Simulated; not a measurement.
# Cost against accuracy in the optics of CdF2 (model structure), part 2 of 2

How far do the settings move the optical read-outs of CdF2 (model structure)? The cell was made here by substitution or stacking, whether or not such a phase is known.

DFT, PBE, plane-wave PAW, default files, scalar-relativistic, independent-particle optical response without local fields.

So far. Step 4 (Sum at the mesh points, 15×15×1): The static polarisability hardly moves (0.6194 to 0.6196 Å) and the least direct gap stays at 3.87 eV, in 47 % of the base run's time. Step 5 (Biaxial strain, x +4.0 %, y +4.0 %): The static polarisability goes from 0.619 to 0.637 Å, the least direct gap goes from 3.87 to 3.68 eV and the onset goes from 4.85 to 4.32 eV, at about the same cost.

### 7. Line width, 0.2 eV

Only the lines' width or shape changes, not the transitions.

File input.yaml:

```yaml
crystal:
  lattice:
    - [3.5531894149, -3.5e-09, 0.0]
    - [1.7765947104, 3.077152296, 0.0]
    - [0.0, 0.0, 16.99]
  atoms:
    - { symbol: Cd, position: [0.6666666667, 0.6666666667, 0.5] }
    - { symbol: F, position: [0.0, 0.0, 0.5585224801] }
    - { symbol: F, position: [0.3333333333, 0.3333333333, 0.4414775199] }
kpoints:
  mp_grid: { grid: [9, 9, 1] }
scf:
  occupations: { method: fixed }
hamiltonian:
  xc: pbe
  pseudopotentials: { kind: paw }
output:
  optics:
    e_range: [0, 15]
    de: 0.05
    sigma: 0.2
    nscf_kmesh: { grid: [15, 15, 1] }
    bands: { spectra_wanted_up_to: 15 }
```

Run with:

```sh
dft run input.yaml --threads 4 --pin off --max-ram 8192MiB --backend cpu --events-out ev --progress --plain --runs-dir out
```

Numbers of over 12 decimals in the logs are rounded to 6 here.

The log of the run:

```text
[...]
Crystal: 3 atoms, lattice volume = 185.764 Å³
Basis set: ecut = 420 eV, 3591 PW (Γ)
Bands: 21, of which v1, the nominal top of the filled ones, is band 17 counted from 1 (16 counted from 0)
[...]
k-points: 12 of 81
[...]
SCF 1 converged in 9 iterations: F = -9871.956495 eV  dr2 = 4.45e-13
[...]
SCF converged after 9 iterations
Free energy (F): -9871.956495 eV
[...]
Fermi energy:    -5.602698 eV
[...]
(head of the table of spectra)
# eps_inf(xx yy zz) = 1.458171 1.458171 1.367525
# eps_inf_bands = all
# eps_inf_summed_bands(xx yy zz) = 1.370287 1.370287 1.282338
# eps_inf_completed(xx yy zz) = 1.458171 1.458171 1.367525
# k_sum = mesh_cells
# eps2_relative_error = 0.0005
# eps_inf_relative_error = 0.0052
# f_sum_n_eff(xx yy zz) = 7.170508 7.170508 7.155867 of n_electrons = 34.000000
# f_sum_n_eff_momentum_only(xx yy zz) = 5.290628 5.290628 5.201180
# n_bands = 43
# n_bands_set_by = photon_energy
# valid_up_to_ev = 20.403779
# evaluated_top_ev = 123.900000
# all_electron_strengths = true
# band_completion = completed
# lanczos_steps = 9
# wanted_up_to_ev = 15.000000
# change_inside_cells = 0.0008 (estimated)
```

Elapsed: 12 s, on 4 threads of Intel Xeon Platinum 8375C at 2.90GHz (Ice Lake), shared host; peak memory 0.95 GiB.

Numbers from this step:

```
static polarisability along x                         : 0.6195 Å
onset (0.5 % absorbance, or the direct gap if higher) : 4.806 eV
strongest absorbance peak                             : 9.463 eV
peak absorbance                                       : 6.991 %
least direct gap on the mesh                          : 3.871 eV
bands summed                                          : 43
spectra valid up to                                   : 20.40 eV
program's estimate of the k-sum error in Im epsilon   : 0.05 %
electrons in the f-sum                                : 7.171
```

The absorbance of the free sheet has structure finer than the step of the table below, so its rows give means over 0.5 eV, whole bins alone (the curve runs from 0 to 15 eV). Peaks (eV: height): base run 9.50: 7.45, 12.25: 4.77, 13.70: 4.15; line width, 0.2 eV 9.45: 6.98, 12.20: 4.67.

The runs together. Absorbance of the free sheet against photon energy; means over each step:

```tsv
photon energy (eV)	base run (%)	line width, 0.2 eV (%)
3.0	0	0
3.5	2.5e-4	7.7e-4
4.0	0.0564	0.0582
4.5	0.217	0.224
5.0	1.57	1.55
5.5	2.49	2.49
6.0	2.22	2.22
6.5	2.03	2.03
7.0	1.94	1.97
7.5	2.66	2.63
8.0	2.60	2.61
8.5	2.81	2.82
9.0	4.11	4.16
9.5	6.36	6.20
10.0	2.71	2.82
10.5	2.25	2.25
11.0	2.16	2.17
11.5	2.61	2.64
12.0	4.35	4.30
12.5	4.00	3.96
13.0	2.87	2.93
13.5	3.93	3.90
14.0	3.72	3.72
14.5	4.11	4.17
```

The static polarisability stays at 0.619 Å, the least direct gap stays at 3.87 eV, the onset goes from 4.85 to 4.81 eV and the strongest peak goes from 9.48 to 9.46 eV, at about the same cost.

### 8. Open boundary along the normal

Images of the sheet along the normal can still act on each other, so their distance or their coupling is changed.

input.yaml: that of step 7 with these lines changed.

```diff
@@ -9,2 +9,3 @@
     - { symbol: F, position: [0.3333333333, 0.3333333333, 0.4414775199] }
+  periodic: [true, true, false]
 kpoints:
@@ -20,3 +21,3 @@
     de: 0.05
-    sigma: 0.2
+    sigma: 0.15
     nscf_kmesh: { grid: [15, 15, 1] }
```

The log of the run:

```text
[...]
Crystal: 3 atoms, lattice volume = 303.708 Å³
Basis set: ecut = 420 eV, 5871 PW (Γ)
Bands: 21, of which v1, the nominal top of the filled ones, is band 17 counted from 1 (16 counted from 0)
[...]
k-points: 12 of 81
[...]
SCF 1 converged in 9 iterations: F = -9871.956578 eV  dr2 = 2.42e-12
[...]
SCF converged after 9 iterations
Free energy (F): -9871.956578 eV
[...]
Fermi energy:    -8.792201 eV
[...]
(head of the table of spectra)
# eps_inf(xx yy zz) = 1.280358 1.280358 1.224907
# eps_inf_bands = all
# eps_inf_summed_bands(xx yy zz) = 1.224409 1.224409 1.170469
# eps_inf_completed(xx yy zz) = 1.280358 1.280358 1.224907
# k_sum = mesh_cells
# eps2_relative_error = 0.0007
# eps_inf_relative_error = 0.0059
# f_sum_n_eff(xx yy zz) = 6.899530 6.899530 6.862710 of n_electrons = 34.000000
# f_sum_n_eff_momentum_only(xx yy zz) = 5.106427 5.106427 4.987132
# n_bands = 51
# n_bands_set_by = photon_energy
# valid_up_to_ev = 19.810512
# evaluated_top_ev = 123.950000
# all_electron_strengths = true
# band_completion = completed
# lanczos_steps = 9
# wanted_up_to_ev = 15.000000
# change_inside_cells = 0.0006 (estimated)
```

Wall time 19 s (4 threads); peak memory 1.3 GiB; 72 s of CPU time.

Numbers from this step:

| Quantity | Value |
| --- | --- |
| static polarisability along x | 0.6197 Å |
| onset (0.5 % absorbance, or the direct gap if higher) | 4.853 eV |
| strongest absorbance peak | 9.478 eV |
| peak absorbance | 7.327 % |
| bands summed | 51 |
| spectra valid up to | 19.81 eV |
| program's estimate of the k-sum error in Im epsilon | 0.07 % |
| electrons in the f-sum | 6.900 |

The absorbance of the free sheet has structure finer than the step of the table below, so its rows give means over 0.5 eV, whole bins alone (the curve runs from 0 to 15 eV). Peaks (eV: height): base run 9.50: 7.45, 12.25: 4.77, 13.70: 4.15; open boundary along the normal 5.20: 2.75, 9.50: 7.29, 12.25: 4.81, 13.75: 4.44.

The runs together. Table of absorbance of the free sheet by photon energy; means over each step:

```tsv
photon energy (eV)	base run (%)	open boundary along the normal (%)
3.5	2.5e-4	2.5e-4
4.0	0.0564	0.0564
4.5	0.217	0.217
5.0	1.57	1.57
5.5	2.49	2.49
6.0	2.22	2.22
6.5	2.03	2.03
7.0	1.94	1.94
7.5	2.66	2.66
8.0	2.60	2.59
8.5	2.81	2.80
9.0	4.11	4.18
9.5	6.36	6.26
10.0	2.71	2.71
10.5	2.25	2.29
11.0	2.16	2.11
11.5	2.61	2.96
12.0	4.35	3.88
12.5	4.00	3.89
13.0	2.87	3.51
13.5	3.93	3.47
14.0	3.72	3.74
14.5	4.11	4.29
```

The static polarisability hardly moves (0.6194 to 0.6197 Å), the least direct gap stays at 3.87 eV, the onset stays at 4.85 eV and the strongest peak stays at 9.48 eV, at 1.5 times the base run's time.

### 9. Runs side by side

Missteps, static runs and runs along another axis are left out of this table.

Times are for 4 threads of Intel Xeon Platinum 8375C at 2.90GHz (Ice Lake), shared host. Results by setting:

```tsv
no.	run	static polarisability along x (Å)	least direct gap on the mesh (eV)	time	memory (GiB)
1	spectrum	0.6194	3.871	12 s	0.96
2	sum at the mesh points, 15×15×1 (k not converged)	0.6196	3.871	5.8 s	0.61
3	biaxial strain, x +4.0 %, y +4.0 %	0.6372	3.680	11 s	0.99
4	line width, 0.2 eV	0.6195	3.871	12 s	0.95
5	open boundary along the normal	0.6197	3.871	19 s	1.3
```

### 10. Results

```json
{
 "static polarisability along x": "0.619 Å",
 "onset (0.5 % absorbance, or the direct gap if higher)": "4.85 eV",
 "strongest absorbance peak": "9.48 eV",
 "peak absorbance": "7.47 %"
}
```

In words: The static polarisability, missteps apart, moves most in “biaxial strain, x +4.0 %, y +4.0 %” (+3 %). It changes by under 1 % in “open boundary along the normal”, “sum at the mesh points, 15×15×1” and “line width, 0.2 eV”. The absorbance passes 0.5 % only at 4.85 eV, 0.98 eV above the least direct gap: the lowest transitions are weak or forbidden for this polarisation, or few states take part. Across the runs of step 9 the static polarisability along x runs from 0.619 Å (spectrum) to 0.637 Å (biaxial strain, x +4.0 %, y +4.0 %), while the wall time spans a factor of 3.3. Excitons and phonon-assisted transitions are missing, and so are local fields; PBE gaps are as a rule too small, which pulls the onset down and the polarisability up. In the base run ε includes the program's bounded estimate of what the bands above those summed add. In the base run the cell is 17.0 Å high, and the in-plane polarisability is (ε − 1) times that height over 4π; a run in another cell uses its own height.

[Logs are printed without paths, hosts, clocks, repeated set-up lines and the standing remarks that a program may print on its own settings, such as how far it seeks lower states.]

[Hosts, paths, dates, database ids (printed as entryN), source tags and the programs' standing remarks are cut or masked in the printed files.]
